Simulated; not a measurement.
# LiNbO3 (R3c): G0W0 levels on several kinds of atomic data

How far do the atomic datasets move the G0W0 levels of LiNbO3 (R3c)?

Program: an electronic-structure code. Level of theory: G0W0 on PBE, plane waves, several kinds of atomic data. Results are calculated unless marked as measured.

This is a report of a sequence of runs, with most program output left out.

### Step 1. Set-up

It takes space group R3c (No. 161, trigonal). The conventional cell has a = 5.152 Å, b = 5.152 Å, c = 13.869 Å, α = 90.00°, β = 90.00°, γ = 120.00°. Nearest to Li lie 6 O at 2.07 to 2.24 Å. Nb has 6 O at 1.88 to 2.13 Å nearest. Nearest to O lie 2 Nb at 1.88 to 2.13 Å and 2 Li at 2.07 to 2.24 Å. Farther neighbours and most contacts between anions are not listed.

As a file:

```cif
data_structure
_symmetry_space_group_name_H-M 'P 1'
_symmetry_Int_Tables_number 1
_cell_length_a 5.4971
_cell_length_b 5.4971
_cell_length_c 5.4971
_cell_angle_alpha 55.883
_cell_angle_beta 55.883
_cell_angle_gamma 55.883
_cell_volume 106.25
loop_
_atom_site_label
_atom_site_type_symbol
_atom_site_fract_x
_atom_site_fract_y
_atom_site_fract_z
_atom_site_occupancy
Li1 Li 0.28150 0.28150 0.28150 1
Li2 Li 0.78150 0.78150 0.78150 1
Nb3 Nb 0.00006 0.00006 0.00006 1
Nb4 Nb 0.50006 0.50006 0.50006 1
O5 O 0.11231 0.35836 0.71959 1
O6 O 0.71959 0.11231 0.35836 1
O7 O 0.35836 0.71959 0.11231 1
O8 O 0.21959 0.85836 0.61231 1
O9 O 0.85836 0.61231 0.21959 1
O10 O 0.61231 0.21959 0.85836 1
```

The cell and positions come from the Crystallography Open Database and are kept as given unless a step says otherwise.

### Step 2. PAW set soft_1 data

G0W0 replaces the xc potential by the self-energy, built once from these orbitals. Only a window of levels is corrected, while the sums run over the empty bands that the input names. This step takes PAW set soft_1 files.

This step: G0W0 on PBE, plane waves, PAW; PAW set soft_1.

input.yaml

```yaml
crystal:
  lattice:
    - [2.5758, 1.4871388234, 4.623]
    - [-2.5758, 1.4871388234, 4.623]
    - [0.0, -2.9742776468, 4.623]
  atoms:
    - { symbol: Li, position: [0.2815, 0.2815, 0.2815] }
    - { symbol: Li, position: [0.7815, 0.7815, 0.7815] }
    - { symbol: Nb, position: [5.5e-05, 5.5e-05, 5.5e-05] }
    - { symbol: Nb, position: [0.500055, 0.500055, 0.500055] }
    - { symbol: O, position: [0.11231, 0.35836, 0.71959] }
    - { symbol: O, position: [0.71959, 0.11231, 0.35836] }
    - { symbol: O, position: [0.35836, 0.71959, 0.11231] }
    - { symbol: O, position: [0.21959, 0.85836, 0.61231] }
    - { symbol: O, position: [0.85836, 0.61231, 0.21959] }
    - { symbol: O, position: [0.61231, 0.21959, 0.85836] }
kpoints:
  mp_grid: { grid: [2, 2, 2] }
hamiltonian:
  xc: pbe
  pseudopotentials: { kind: paw, paw: { folder: soft_1 } }
scf:
  occupations: { method: fixed }
gw:
  n_empty_bands: 443
  ecut_chi: 150.0
  qp_bands: [v6, c3]
  qp_kpoints: [[0, 0, 0]]
  screening: { model: contour_deformation }
```

Command:

```
> dft run input.yaml --threads 3 --pin off --max-ram 92160MiB --backend cuda --events-out ev --progress --plain --runs-dir out --devices 1 --max-vram 13GiB
```

Run time: 20 s. Hardware: 1 × NVIDIA H100 80GB HBM3 (shared by 6 runs) with 3 threads of AMD EPYC 7R13 (Zen 3), shared host; peak memory 1.1 GiB; 20 s of CPU time.

Numbers from this step:

| Item | Value |
| --- | --- |
| bands summed | 477 |
| RPA ε∞ on this mesh (eigenvalues) | 5.191, 5.191, 5.233 |
| plane waves in the screening matrix | 453 |
| q-points in the mesh | 8 |
| least direct G0W0 gap on the computed points | 5.157 eV |

### Step 3. Hard PAW data

This step: G0W0 on PBE, plane waves, PAW.

Edit input.yaml of step 2 so:

```diff
@@ -20,3 +20,3 @@
   xc: pbe
-  pseudopotentials: { kind: paw, paw: { folder: soft_1 } }
+  pseudopotentials: { kind: paw, source: dft }
 scf:
```

The job ended after 22 s (1 × NVIDIA H100 80GB HBM3 (shared by 6 runs) with 3 threads; peak memory 1.5 GiB; 26 s of CPU time).

This step gave:

```yaml
bands_summed: 477
rpa_eps_infinity_on_this_mesh_eigenvalues: 5.196, 5.196, 5.240
plane_waves_in_the_screening_matrix: 453
q_points_in_the_mesh: 8
least_direct_g0w0_gap_on_the_computed_points: 5.152 eV
```

### Step 4. Norm-conserving data

This step: G0W0 on PBE, plane waves, norm-conserving pseudopotentials.

Edit input.yaml of step 3 so:

```diff
@@ -20,3 +20,3 @@
   xc: pbe
-  pseudopotentials: { kind: paw, source: dft }
+  pseudopotentials: { kind: nc }
 scf:
```

Wall time 27 s (1 × NVIDIA H100 80GB HBM3 (shared by 6 runs) with 3 threads); peak memory 1.6 GiB; 34 s of CPU time.

Numbers from this step:

| Item | Value |
| --- | --- |
| bands summed | 477 |
| RPA ε∞ on this mesh (eigenvalues) | 5.191, 5.191, 5.234 |
| plane waves in the screening matrix | 453 |
| least direct G0W0 gap on the computed points | 5.150 eV |

### Step 5. All-electron data

This step: G0W0 on PBE, plane waves, all-electron datasets made for the crystal.

Edit input.yaml of step 4 so:

```diff
@@ -20,3 +20,3 @@
   xc: pbe
-  pseudopotentials: { kind: nc }
+  pseudopotentials: { kind: all_electron }
 scf:
```

It took 30 s on 1 × NVIDIA H100 80GB HBM3 (shared by 6 runs) with 3 threads; peak memory 3.9 GiB.

Numbers from this step:

```
bands summed                                 : 511
RPA ε∞ on this mesh (eigenvalues)            : 5.196, 5.196, 5.240
plane waves in the screening matrix          : 453
least direct G0W0 gap on the computed points : 5.151 eV
```

### Step 6. The levels at Γ

PBE levels at Γ, in eV from the top filled level at Γ, which need not be the valence top:

| band | PAW set soft_1 | hard PAW | norm-conserving | all-electron |
| --- | --- | --- | --- | --- |
| v6 | -0.693 | -0.694 | -0.693 | -0.694 |
| v5 | -0.689 | -0.690 | -0.687 | -0.690 |
| v4 | -0.689 | -0.690 | -0.687 | -0.690 |
| v3 | -0.471 | -0.470 | -0.469 | -0.471 |
| v2 | 0.000 | 0.000 | 0.000 | 0.000 |
| v1 | 0.000 | 0.000 | 0.000 | 0.000 |
| c1 | 3.609 | 3.605 | 3.606 | 3.605 |
| c2 | 3.609 | 3.605 | 3.606 | 3.605 |
| c3 | 4.078 | 4.074 | 4.074 | 4.074 |

G0W0 levels at Γ, in eV from the top filled level at Γ, which need not be the valence top:

| band | PAW set soft_1 | hard PAW | norm-conserving | all-electron |
| --- | --- | --- | --- | --- |
| v6 | -0.746 | -0.744 | -0.743 | -0.744 |
| v5 | -0.705 | -0.704 | -0.702 | -0.704 |
| v4 | -0.705 | -0.704 | -0.702 | -0.704 |
| v3 | -0.547 | -0.543 | -0.543 | -0.543 |
| v2 | 0.000 | 0.000 | 0.000 | 0.000 |
| v1 | 0.000 | 0.000 | 0.000 | 0.000 |
| c1 | 5.157 | 5.152 | 5.150 | 5.151 |
| c2 | 5.157 | 5.152 | 5.150 | 5.151 |
| c3 | 5.621 | 5.615 | 5.614 | 5.616 |

Times are wall times on 1 × NVIDIA H100 80GB HBM3 (shared by 6 runs) with 3 threads of AMD EPYC 7R13 (Zen 3), shared host, good to a factor of about two.

| data | cutoff (eV) | plane waves | electrons | time | host memory (GiB) |
| --- | --- | --- | --- | --- | --- |
| PAW set soft_1 | 420 | 2091 | 68.0 | 20 s | 1.1 |
| hard PAW | 930 | 6833 | 68.0 | 22 s | 1.5 |
| norm-conserving | 1240 | 10569 | 68.0 | 27 s | 1.6 |
| all-electron | 2805 | 35889 | 136.0 | 30 s | 3.9 |

### Step 7. What came out

| Property | Result |
| --- | --- |
| PAW set soft_1 | direct gap at Γ 5.16 eV (start 3.61 eV) |
| hard PAW | direct gap at Γ 5.15 eV (start 3.61 eV) |
| norm-conserving | direct gap at Γ 5.15 eV (start 3.61 eV) |
| all-electron | direct gap at Γ 5.15 eV (start 3.61 eV) |
| settings | 2×2×2 mesh, 443 empty bands, screening to 150 eV |

Against the all-electron run, the direct G0W0 gap at Γ differs by +0.01 eV (PAW set soft_1), +0.0001 eV (hard PAW) and −0.002 eV (norm-conserving), and the starting gap by +0.003, −0.0001 and +0.001 eV. The largest difference in any level is +0.01 eV, for c1 on PAW set soft_1 data. All runs share mesh, empty bands and screening cutoff, which are modest; harder data converge more slowly in bands, so part of the differences is basis error. The many-body steps are scalar-relativistic: spin-orbit coupling is not in them.

[Paths, hosts, dates, memory and timing lines, banners, echoed tables and standing remarks are left out of the program output.]

[Logs are printed without paths, hosts, clocks, repeated set-up lines and the standing remarks that a program may print on its own settings, such as how far it seeks lower states.]

[Runs of the session that timed out or met a known fault of the program may be left out.]

[Cells called generated may have been cut or substituted from an entry of the Crystallography Open Database or the Materials Project.]

[Hosts, paths, dates, database ids (printed as entryN), source tags and the programs' standing remarks are cut or masked in the printed files.]
